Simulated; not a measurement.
# Magnetic state of GdSi2Rh2 from several starts

Does GdSi2Rh2 prefer parallel or opposed moments?

Method: PBEsol with U = 6 eV on Gd f; plane-wave spin-polarised DFT, collinear, default PAW files, self-consistent single point.

## (1) Set-up

The structure is tetragonal, space group I4/mmm (No. 139). Conventional cell: a = 4.054 Å, b = 4.054 Å, c = 10.013 Å, α = 90.00°, β = 90.00°, γ = 90.00°. Nearest to Gd lie 10 Si at 3.12 to 3.77 Å and 8 Rh at 3.22 Å. Nearest to Si lie 4 Rh at 2.39 Å and 1 Si at 2.47 Å and 5 Gd at 3.12 to 3.77 Å. Rh has 4 Si at 2.39 Å and 4 Rh at 2.87 Å and 4 Gd at 3.22 Å nearest. Farther neighbours are not listed.

## (2) Run 1 (ferro +)

The first start has every moment pointing the same way.

input.yaml

```yaml
crystal:
  lattice:
    - [-2.02712119, 2.02712119, 5.00636848]
    - [2.02712119, -2.02712119, 5.00636848]
    - [2.02712119, 2.02712119, -5.00636848]
  atoms:
    - { symbol: Gd, position: [0.0, 0.0, 0.0], spin: 7.0 }
    - { symbol: Si, position: [0.62313372, 0.62313372, 0.0] }
    - { symbol: Si, position: [0.37686628, 0.37686628, 0.0] }
    - { symbol: Rh, position: [0.75, 0.25, 0.5] }
    - { symbol: Rh, position: [0.25, 0.75, 0.5] }
magnetization:
  spin_polarized: true
kpoints:
  mp_grid: { grid: [14, 14, 14] }
hamiltonian:
  xc: pbesol
  hubbard: { sites: [{ species: Gd, l: f, u_eff: 6.0 }] }
scf:
  occupations: { method: fermi_dirac, width: 0.05 }
checkpoint:
  write: ground.run
  compress: false
  write_wavefunctions: false
  write_every: 100000
```

Run with:

```sh
$ dft run input.yaml --threads 4 --pin off --max-ram 8192MiB --backend cpu --events-out ev --progress --plain --runs-dir out
```

Numbers of over 12 decimals in the logs are rounded to 6 here.

Output:

```text
basis.fft_grid_basis auto: the FFT boxes are laid along the combinations [[1, 0, 1], [0, 1, 1], [0, 0, 1]] of the cell's own vectors, 4.054, 4.054 and 5.769 Å long. The dense box has 30×30×40 points. Along the cell's own vectors, as sized, it would have 40×40×40, 1.78 times as many. Of the 16 symmetry operations that the crystal satisfies within crystal.symmetry.tolerance (time reversal apart; of a slab, those that k [...]
Gd: projections on atomic orbitals take those of the free atom [Kr 4d10] 4f7 5s2 5p6 5d1 6s2, of charge +0.00 (hamiltonian.pseudopotentials.projection_atoms); the dataset's partial waves leave at most 2.5e-4 of an orbital's norm unspanned inside its sphere
Si: projections on atomic orbitals take those of the free atom [Ne] 3s2 3p2, of charge +0.00 (hamiltonian.pseudopotentials.projection_atoms); the dataset's partial waves leave at most 6.1e-8 of an orbital's norm unspanned inside its sphere
Rh: projections on atomic orbitals take those of the free atom [Ar 3d10] 4s2 4p6 4d8 5s1, of charge +0.00 (hamiltonian.pseudopotentials.projection_atoms); the dataset's partial waves leave at most 8.9e-6 of an orbital's norm unspanned inside its sphere
Engine: dft, aarch64-unknown-linux-gnu
Pseudopotentials: kind: paw
Pseudopotential: Gd, paw, valence charge 18, recommended cutoff 420 eV (normal), Gd.paw
Pseudopotential: Si, paw, valence charge 4, recommended cutoff 420 eV (normal), Si.paw
Pseudopotential: Rh, paw, valence charge 17, recommended cutoff 420 eV (normal), Rh.paw
Functional definition: PBEsol
  exchange = pbesol_x
  correlation = pbesol_c
Crystal: 5 atoms, lattice volume = 82.289 Å³
Basis set: ecut = 420 eV, 1629 PW (Γ), FFT grids on a1+a3, a2+a3, a3
Bands: 41, of which v1, the nominal top of the filled ones, is band 30 counted from 1 (29 counted from 0)
Symmetry: 16 space group operations
Space group: I4/mmm (ITA 139), of the structure as read, at distance tolerance 4.3e-5 Å
Magnetic group: BNS 139.531 (UNI 1191), of the structure as read, at distance tolerance 4.3e-5 Å
k-points: 244 of 2744
Non-local potential: Gd, projectors of the file, l = 0: 3, l = 1: 2, l = 2: 2, l = 3: 3
Non-local potential: Si, projectors of the file, l = 0: 2, l = 1: 2, l = 2: 2
Non-local potential: Rh, projectors of the file, l = 0: 3, l = 1: 2, l = 2: 2, l = 3: 1
PAW form: soft (Blöchl's): semilocal exchange-correlation on the pseudo side does not see the compensation charge
PAW frozen core: Gd, regenerated for the run's functional, and the local potential with it (the file was generated under x = pbe(κ = 0.804, μ = 0.219515), c = pbe(β = 0.066725))
PAW frozen core: Si, regenerated for the run's functional, and the local potential with it (the file was generated under x = pbe(κ = 0.804, μ = 0.219515), c = pbe(β = 0.066725))
PAW frozen core: Rh, regenerated for the run's functional, and the local potential with it (the file was generated under x = pbe(κ = 0.804, μ = 0.219515), c = pbe(β = 0.066725))
PAW one-centre angular grid: Gd, 590 points (default); XC on 64 Gauss nodes
PAW one-centre angular grid: Si, 110 points (default); XC on 64 Gauss nodes
PAW one-centre angular grid: Rh, 590 points (default); XC on 64 Gauss nodes
Initial density: superposition of atomic densities (chi_scale 0.1, normalization cell, long waves kept (reshape's long-wave potential 0.00 eV rms))
Starting moments: Σ|m| = 7 μB on 1 of 5 sites
Initial wavefunctions: pseudopotential atomic-orbital guess
Functional: x = pbesol(κ = 0.804, μ = 0.123457), c = pbesol(β = 0.046)
SCF iter   1: F=—  HF=-23160.079643 eV  |F-HF|=—  |Δ(HF+E_count)|=         —  Δρ=9.48e-2 (↑9.46e-2 ↓9.48e-2)  dr2=4.78e1  dr2_m=1.93e-1  M=7.060 μB ∫|m|=7.157 μB  β_m=0.30  ethr=3.10e-3  ⟨swp⟩=6.5  Hψ=78090  notcnv=0
Mixer restart at iter 1: flushing history
preconditioner: auto → Kerker (q_TF=auto, 2.588 Å⁻¹)  [metal: Δε(μ)=0.003 eV  Ē_g=9.697 eV  σ=0.050 eV  W_gap=0.02  n_scr=32 (ndim 8)  ℏωp=26.5 eV  f_vac=0.000  D(μ)=3.48/eV (n_scr^D=32)]
spin=Collinear: Kerker preconditioning applied to the charge; magnetization (m = ρ↑ − ρ↓) channel mixes plain (no charge-response kernel on spin).
SCF iter   2: F=—  HF=-23153.858689 eV  |F-HF|=—  |Δ(HF+E_count)|=    6.22e0  Δρ=3.73e-2 (↑3.11e-2 ↓3.73e-2)  dr2=4.22e0  dr2_m=1.76e-1  M=7.117 μB ∫|m|=7.175 μB  β_m=0.36  ethr=3.10e-3  ⟨swp⟩=3.1  Hψ=46308  notcnv=0  defer=672
SCF iter   3: F=—  HF=-23153.613251 eV  |F-HF|=—  |Δ(HF+E_count)|=   2.45e-1  Δρ=1.99e-2 (↑1.21e-2 ↓1.99e-2)  dr2=2.31e-1  dr2_m=1.05e-1  M=7.187 μB ∫|m|=7.232 μB  β_m=0.68  ethr=3.10e-3  ⟨swp⟩=2.9  Hψ=38173  notcnv=0  defer=629
SCF iter   4: F=—  HF=-23154.118188 eV  |F-HF|=—  |Δ(HF+E_count)|=   5.05e-1  Δρ=5.02e-3 (↑4.51e-3 ↓5.02e-3)  dr2=7.57e-2  dr2_m=1.09e-4  M=7.223 μB ∫|m|=7.274 μB  β_m=0.62  ethr=3.85e-4  ⟨swp⟩=2.8  Hψ=41501  notcnv=0  defer=636
SCF iter   5: F=—  HF=-23154.100171 eV  |F-HF|=—  |Δ(HF+E_count)|=   1.80e-2  Δρ=1.84e-3 (↑1.84e-3 ↓1.61e-3)  dr2=1.22e-2  dr2_m=2.62e-5  M=7.231 μB ∫|m|=7.285 μB  β_m=0.81  ethr=1.26e-4  ⟨swp⟩=3.1  Hψ=39582  notcnv=0  defer=634
SCF iter   6: F=—  HF=-23154.096401 eV  |F-HF|=—  |Δ(HF+E_count)|=   3.77e-3  Δρ=5.16e-4 (↑5.16e-4 ↓4.87e-4)  dr2=1.53e-3  dr2_m=5.47e-6  M=7.231 μB ∫|m|=7.287 μB  β_m=0.84  ethr=2.03e-5  ⟨swp⟩=2.6  Hψ=34348  notcnv=0  defer=625
SCF iter   7: F=—  HF=-23154.096046 eV  |F-HF|=—  |Δ(HF+E_count)|=   3.55e-4  Δρ=1.68e-4 (↑1.38e-4 ↓1.68e-4)  dr2=1.05e-4  dr2_m=5.19e-7  M=7.232 μB ∫|m|=7.289 μB  β_m=0.92  ethr=2.54e-6  ⟨swp⟩=2.0  Hψ=31679  notcnv=0  defer=626
SCF iter   8: F=—  HF=-23154.096035 eV  |F-HF|=—  |Δ(HF+E_count)|=   1.10e-5  Δρ=4.46e-5 (↑4.33e-5 ↓4.46e-5)  dr2=5.23e-6  dr2_m=1.95e-8  M=7.233 μB ∫|m|=7.289 μB  β_m=0.96  ethr=1.75e-7  ⟨swp⟩=2.0  Hψ=30682  notcnv=0  defer=626
SCF iter   9: F=—  HF=-23154.096034 eV  |F-HF|=—  |Δ(HF+E_count)|=   7.24e-7  Δρ=1.47e-5 (↑1.42e-5 ↓1.47e-5)  dr2=1.13e-6  dr2_m=9.47e-10  M=7.233 μB ∫|m|=7.289 μB  β_m=0.98  ethr=8.71e-9  ⟨swp⟩=2.0  Hψ=29944  notcnv=0  defer=626
SCF iter  10: F=—  HF=-23154.096034 eV  |F-HF|=—  |Δ(HF+E_count)|=   9.10e-8  Δρ=5.32e-6 (↑4.79e-6 ↓5.32e-6)  dr2=7.50e-8  dr2_m=2.84e-9  M=7.233 μB ∫|m|=7.289 μB  β_m=0.99  ethr=1.89e-9  ⟨swp⟩=2.1  Hψ=30195  notcnv=0  defer=626
SCF iter  11: F=-23154.096034 eV  HF=-23154.096034 eV  |F-HF|=2.38e-9  |Δ(HF+E_count)|=   4.19e-9  Δρ=7.84e-7 (↑7.84e-7 ↓7.65e-7)  dr2=4.12e-9  dr2_m=1.06e-11  M=7.233 μB ∫|m|=7.289 μB  ethr=1.25e-10  ⟨swp⟩=1.7  Hψ=53895  notcnv=0
SCF 1 converged in 11 iterations: F = -23154.096034 eV  dr2 = 4.12e-9
  greatest PAW one-centre occupation: 1.000 electrons in one spin orbital (limit 2), on the Rh atom at site 4 (counted from 0), in its partial waves of l = 0
SCF converged after 11 iterations
Magnetization: 7.2329 μB (33.6164 up, 26.3836 down)
Absolute magnetization: 7.2892 μB (∫|ρ↑−ρ↓|, with the PAW one-centre terms)
Spin contamination: 0.0242 ħ² per cell (⟨S²⟩ above its minimum at these occupations)
Per-site moments (μB) at R_I (Å): [(7.089925, 1.287271), (-0.00408952, 0.986800), (-0.00408952, 0.986800), (0.00579672, 0.986800), (0.00579672, 0.986800)]
Free energy (F): -23154.096034 eV
Harris-Foulkes:  -23154.096034 eV  (|F-HF|=2.38e-9)
Internal energy: -23154.078286 eV  (E = F + TS)
E sigma→0 (E₀):  -23154.087160 eV
Entropy (-TS):   -0.017748 eV (-3.550 meV/atom)
Fermi energy:    16.017251 eV
--- Per-component energies (eV) ---
  E_band       = -298.811444
  E_kinetic    = 1642.983264
  E_local      = -6489.026311  (includes V_loc(G=0)·N_el)
  E_nonlocal   = 1049.903231
  E_hartree    = 2540.511763
  E_xc         = -788.707778
  E_vxc        = -910.481509  (∫ρ·V_xc dr)
  E_hubbard    = 0.082488  (on-site DFT+U / exact-exchange correction)
  E_vhub       = -20.892379  (the Hubbard potential's part of the band-sum identity)
  E_paw        = -14390.839751  (= ΣΔE_a)
  E_vpaw       = -652.323982  (= ΣTr[D̂ρ^β])
  E_aug_tail   = 0.001728  (compensation charges beyond the density's cutoff)
  E_ewald      = -6720.263611
  E_core_change = 1.276692  (= ΣΔE_core)
  E_smearing   = -0.017748  (= −TS)
  E_closure    = 0.000000  (closes the sum)
  Σ components = -23154.096034   (vs F -23154.096034, Δ=0.00e0)
Occupation matrices written to <dir>
```

Elapsed: 45 s, on 4 threads of Arm Neoverse V1, shared host; peak memory 1.6 GiB.

Reading the cycles: dr2 is the Hartree energy of the density residual (eV), the measure of convergence; HF is the Harris–Foulkes estimate of the energy, which meets the free energy F at convergence.

Site moment by atom:

| atom | site moment (μB) |
| --- | --- |
| Gd1 | 7.09 |
| Si2 | 0.00 |
| Si3 | 0.00 |
| Rh4 | 0.01 |
| Rh5 | 0.01 |

The run ends ferromagnetic, with moments up to 7.09 μB.

## (3) Start 2: antiferro q=(0,0,1/2) +−

Wavevectors q are in fractions of the reciprocal vectors of the first cell as typed.

Opposed moments come next; the k mesh has the same density, so that energies compare.

The cell is doubled to 10 atoms to hold this order.

input.yaml, the sections that differ from step 2:

```yaml
crystal:
  lattice:
    - [-2.02712119, 2.02712119, 5.00636848]
    - [2.02712119, -2.02712119, 5.00636848]
    - [4.05424238, 4.05424238, -10.01273696]
  atoms:
    - { symbol: Gd, position: [0.0, 0.0, 0.0], spin: 7.0 }
    - { symbol: Gd, position: [0.0, 0.0, 0.5], spin: -7.0 }
    - { symbol: Si, position: [0.62313372, 0.62313372, 0.0] }
    - { symbol: Si, position: [0.62313372, 0.62313372, 0.5] }
    - { symbol: Si, position: [0.37686628, 0.37686628, 0.0] }
    - { symbol: Si, position: [0.37686628, 0.37686628, 0.5] }
    - { symbol: Rh, position: [0.75, 0.25, 0.25] }
    - { symbol: Rh, position: [0.75, 0.25, 0.75] }
    - { symbol: Rh, position: [0.25, 0.75, 0.25] }
    - { symbol: Rh, position: [0.25, 0.75, 0.75] }
kpoints:
  mp_grid: { grid: [14, 14, 7] }
output:
  write_density: true
  write_potential: true
  elf: true
  volumetric_format: npy
# magnetization, hamiltonian, scf, checkpoint: as in step 2
```

Output:

```text
[...]
Crystal: 10 atoms, lattice volume = 164.578 Å³
Basis set: ecut = 420 eV, 3243 PW (Γ), FFT grids on a1−a2, a2, a1+a2+a3
Bands: 81, of which v1, the nominal top of the filled ones, is band 60 counted from 1 (59 counted from 0)
Symmetry: 8 space group operations
[...]
k-points: 228 of 1372
[...]
Starting moments: Σ|m| = 14 μB on 2 of 10 sites
Starting magnetic order: antiferromagnet; a translation exchanges its spin sublattices: spin-degenerate at every k-point
[...]
SCF iter   1: F=—  HF=-46320.184031 eV  |F-HF|=—  |Δ(HF+E_count)|=         —  Δρ=9.47e-2 (↑9.47e-2 ↓9.47e-2)  dr2=9.57e1  dr2_m=3.95e-1  M=0.000 μB ∫|m|=14.468 μB  β_m=0.30  ethr=3.10e-3  ⟨swp⟩=5.9  Hψ=71247  notcnv=0  defer=322
[...]
SCF iter  11: F=-46308.204692 eV  HF=-46308.204692 eV  |F-HF|=5.22e-9  |Δ(HF+E_count)|=   1.08e-8  Δρ=7.82e-7 (↑7.82e-7 ↓7.82e-7)  dr2=8.90e-9  dr2_m=6.66e-12  M=0.000 μB ∫|m|=14.717 μB  ethr=8.33e-11  ⟨swp⟩=10.7  Hψ=86672  notcnv=0
SCF 1 converged in 11 iterations: F = -46308.204692 eV  dr2 = 8.90e-9
[...]
SCF converged after 11 iterations
Magnetization: 0.0000 μB (60.0000 up, 60.0000 down)
Absolute magnetization: 14.7157 μB (∫|ρ↑−ρ↓|, with the PAW one-centre terms)
[...]
Per-site moments (μB) at R_I (Å): [(7.106122, 1.287271), (-7.106122, 1.287271), (-0.000351719, 0.986800), (0.000351719, 0.986800), (-0.000351719, 0.986800), (0.000351719, 0.986800), (1.692376549885176e-16, 0.986800), (-1.294279303394556e-16, 0.986800), (-1.4749600998967177e-16, 0.986800), (1.2832852127858891e-16, 0.986800)]
Free energy (F): -46308.204692 eV
[...]
Internal energy: -46308.170495 eV  (E = F + TS)
E sigma→0 (E₀):  -46308.187594 eV
Entropy (-TS):   -0.034198 eV (-3.420 meV/atom)
Fermi energy:    16.022238 eV
[...]
--- Band table (eV; the first three rows and the last of 456) ---
  k-point 0 ↑: bands = [... 56 lower, 14.5549, 14.7205, 15.0927, 15.1259, 15.4224, 15.9823, 16.5541, 16.7748, ... 17 higher]
  k-point 1 ↑: bands = [... 56 lower, 14.6189, 14.7604, 14.7612, 15.1298, 15.3934, 16.1982, 16.5829, 16.7727, ... 17 higher]
  k-point 2 ↑: bands = [... 56 lower, 14.3633, 14.5229, 15.0123, 15.1665, 15.3329, 16.4526, 16.4630, 16.6857, ... 17 higher]
  k-point 227 ↓: bands = [... 56 lower, 14.1592, 16.0768, 16.5060, 16.5540, 16.6214, 16.9245, 17.5424, 17.8460, ... 17 higher]
Occupation matrices written to <dir>
```

It took 2.3 min on 4 threads; peak memory 4.4 GiB; 8.7 min of CPU time.

Site moment by atom:

| atom | site moment (μB) |
| --- | --- |
| Gd1 | 7.11 |
| Gd2 | -7.11 |
| Si3 | 0.00 |
| Si4 | 0.00 |
| Si5 | 0.00 |
| Si6 | 0.00 |
| Rh7 | 0.00 |
| Rh8 | 0.00 |
| Rh9 | 0.00 |
| Rh10 | 0.00 |

The run ends antiferromagnetic, with moments up to 7.11 μB, 1.26 meV an atom below the first run in free energy.

## (4) Start 3: antiferro q=(1/2,1/2,1/2) +−

The density is converged from the given moments; the state reached depends on that start.

The cell is doubled to 10 atoms to hold this order.

This run holds the same structure in another cell (a 5.769 → 11.538 Å, b 5.769 → 10.013 Å, c 11.538 → 4.054 Å, α 138.9 → 90.0°, β 138.9 → 69.4°, γ 59.6 → 29.8°).

input.yaml, the sections that differ from step 3:

```yaml
crystal:
  lattice:
    - [-4.05424238, 4.05424238, 10.01273696]
    - [0.0, 0.0, 10.01273696]
    - [0.0, 4.05424238, 0.0]
  atoms:
    - { symbol: Gd, position: [0.0, 0.0, 0.0], spin: 7.0 }
    - { symbol: Gd, position: [0.5, 0.0, 0.0], spin: -7.0 }
    - { symbol: Si, position: [0.0, 0.62313372, 0.0] }
    - { symbol: Si, position: [0.5, 0.62313372, 0.0] }
    - { symbol: Si, position: [0.0, 0.37686628, 0.0] }
    - { symbol: Si, position: [0.5, 0.37686628, 0.0] }
    - { symbol: Rh, position: [0.0, 0.25, 0.5] }
    - { symbol: Rh, position: [0.5, 0.25, 0.5] }
    - { symbol: Rh, position: [0.5, 0.75, 0.5] }
    - { symbol: Rh, position: [0.0, 0.75, 0.5] }
kpoints:
  mp_grid: { grid: [7, 14, 14] }
# magnetization, hamiltonian, scf, checkpoint: as in step 3
# output: removed
```

Output:

```text
[...]
Crystal: 10 atoms, lattice volume = 164.578 Å³
Basis set: ecut = 420 eV, 3249 PW (Γ), FFT grids on a1−a2−a3, a2, a3
Bands: 81, of which v1, the nominal top of the filled ones, is band 60 counted from 1 (59 counted from 0)
[... 1 set-up line as in the run before ...]
[...]
k-points: 144 of 1372
[...]
Starting moments: Σ|m| = 14 μB on 2 of 10 sites
[...]
Free energy (F): -46308.214612 eV
[...]
Internal energy: -46308.181969 eV  (E = F + TS)
E sigma→0 (E₀):  -46308.198290 eV
Entropy (-TS):   -0.032643 eV (-3.264 meV/atom)
Fermi energy:    16.010804 eV
[...]
Occupation matrices written to <dir>
[key lines of the parts left out:]
SCF converged after 11 iterations
Magnetization: 0.0000 μB (60.0000 up, 60.0000 down)
```

It took 73 s on 4 threads; peak memory 3 GiB.

Site moment by atom:

| atom | site moment (μB) |
| --- | --- |
| Gd1 | 7.12 |
| Gd2 | -7.12 |
| Si3 | 0.00 |
| Si4 | 0.00 |
| Si5 | 0.00 |
| Si6 | 0.00 |
| Rh7 | 0.00 |
| Rh8 | 0.00 |
| Rh9 | 0.00 |
| Rh10 | 0.00 |

The run ends antiferromagnetic, with moments up to 7.12 μB, 2.25 meV an atom below the first run in free energy.

## (5) Order 4, typed as antiferro q=(0,1/2,0) +−

The density is converged from the given moments; the state reached depends on that start.

The cell is doubled to 10 atoms to hold this order.

This run holds the same structure in another cell (a 11.538 → 5.769 Å, b 10.013 → 11.538 Å, c 4.054 → 5.769 Å, α 90.0 → 138.9°, β 69.4 → 138.9°, γ 29.8 → 59.6°).

input.yaml, the sections that differ from step 4:

```yaml
crystal:
  lattice:
    - [-2.02712119, 2.02712119, 5.00636848]
    - [4.05424238, -4.05424238, 10.01273696]
    - [2.02712119, 2.02712119, -5.00636848]
  atoms:
    - { symbol: Gd, position: [0.0, 0.0, 0.0], spin: 7.0 }
    - { symbol: Gd, position: [0.0, 0.5, 0.0], spin: -7.0 }
    - { symbol: Si, position: [0.62313372, 0.31156686, 0.0] }
    - { symbol: Si, position: [0.62313372, 0.81156686, 0.0] }
    - { symbol: Si, position: [0.37686628, 0.18843314, 0.0] }
    - { symbol: Si, position: [0.37686628, 0.68843314, 0.0] }
    - { symbol: Rh, position: [0.75, 0.125, 0.5] }
    - { symbol: Rh, position: [0.75, 0.625, 0.5] }
    - { symbol: Rh, position: [0.25, 0.375, 0.5] }
    - { symbol: Rh, position: [0.25, 0.875, 0.5] }
kpoints:
  mp_grid: { grid: [14, 7, 14] }
# magnetization, hamiltonian, scf, checkpoint: as in step 4
```

Output:

```text
[...]
Crystal: 10 atoms, lattice volume = 164.578 Å³
Basis set: ecut = 420 eV, 3227 PW (Γ), FFT grids on a1+a3, a2+2a3, a3
Bands: 81, of which v1, the nominal top of the filled ones, is band 60 counted from 1 (59 counted from 0)
Symmetry: 4 space group operations
[...]
k-points: 372 of 1372
[...]
Starting moments: Σ|m| = 14 μB on 2 of 10 sites
[...]
Free energy (F): -46308.188377 eV
[...]
Internal energy: -46308.148190 eV  (E = F + TS)
E sigma→0 (E₀):  -46308.168284 eV
Entropy (-TS):   -0.040187 eV (-4.019 meV/atom)
Fermi energy:    16.003970 eV
[...]
Occupation matrices written to <dir>
[key lines of the parts left out:]
SCF converged after 11 iterations
Magnetization: 0.0000 μB (60.0000 up, 60.0000 down)
```

It took 3.1 min on 4 threads; peak memory 6 GiB.

The run ends antiferromagnetic, with moments up to 7.08 μB, 0.369 meV an atom above the first run in free energy.

## (6) Ranking

Lowest of the starts tried; no proof of the ground state. Ranking, by row:

| typed order | final state | order kept | energy over the lowest (meV an atom) | energy (meV a magnetic atom) | largest moment (μB) | net moment (μB a cell) | atoms |
| --- | --- | --- | --- | --- | --- | --- | --- |
| antiferro q=(1/2,1/2,1/2) +- | antiferromagnetic | yes | 0 | 0 | 7.117 | 0 | 10 |
| antiferro q=(0,0,1/2) +- | antiferromagnetic | yes | 0.992 | 4.96 | 7.106 | 0 | 10 |
| ferro + | ferromagnetic | yes | 2.254 | 11.27 | 7.09 | 7.233 | 5 |
| antiferro q=(0,1/2,0) +- | antiferromagnetic | yes | 2.623 | 13.12 | 7.081 | 0 | 10 |

## (7) Summary of results

```json
{"lowest state found": "antiferromagnetic (typed antiferro q=(1/2,1/2,1/2) +−)", "largest site moment in that state": "7.12 μB", "net moment a cell in that state": "0 μB", "next state": "antiferromagnetic, 4.96 meV a magnetic atom higher"}
```

Of the runs that finished, the antiferromagnetic state from the start «antiferro q=(1/2,1/2,1/2) +−» lies lowest, with moments up to 7.12 μB, 5.0 meV a magnetic atom below the next, another antiferromagnetic state. The moments on Gd change by no more than 1 % between the orders, so they keep their size.

To bear in mind: Only free energies at a smearing of 0.05 eV are compared; with states at the Fermi level the differences shift at zero width. Only 4 distinct collinear end states were compared; further patterns, canted and longer-period orders are not in the ranking. The cell is a computed entry of a database, at its computed volume; whether it is the phase that this substance takes at low temperature was not checked, so the results belong to this structure alone. The 4f shell is half filled, so it carries no orbital moment to first order.

[Logs and program files are shortened in this print: banners, set-up blocks, solver, clock and traceback lines can be left out without a mark of their own.]

[Logs are printed without paths, hosts, clocks, repeated set-up lines and the standing remarks that a program may print on its own settings, such as how far it seeks lower states.]

[Hosts, paths, dates, database ids (printed as entryN), source tags and the programs' standing remarks are cut or masked in the printed files.]

[Where a cell is said to come from a database of computed structures, the database is the Materials Project.]
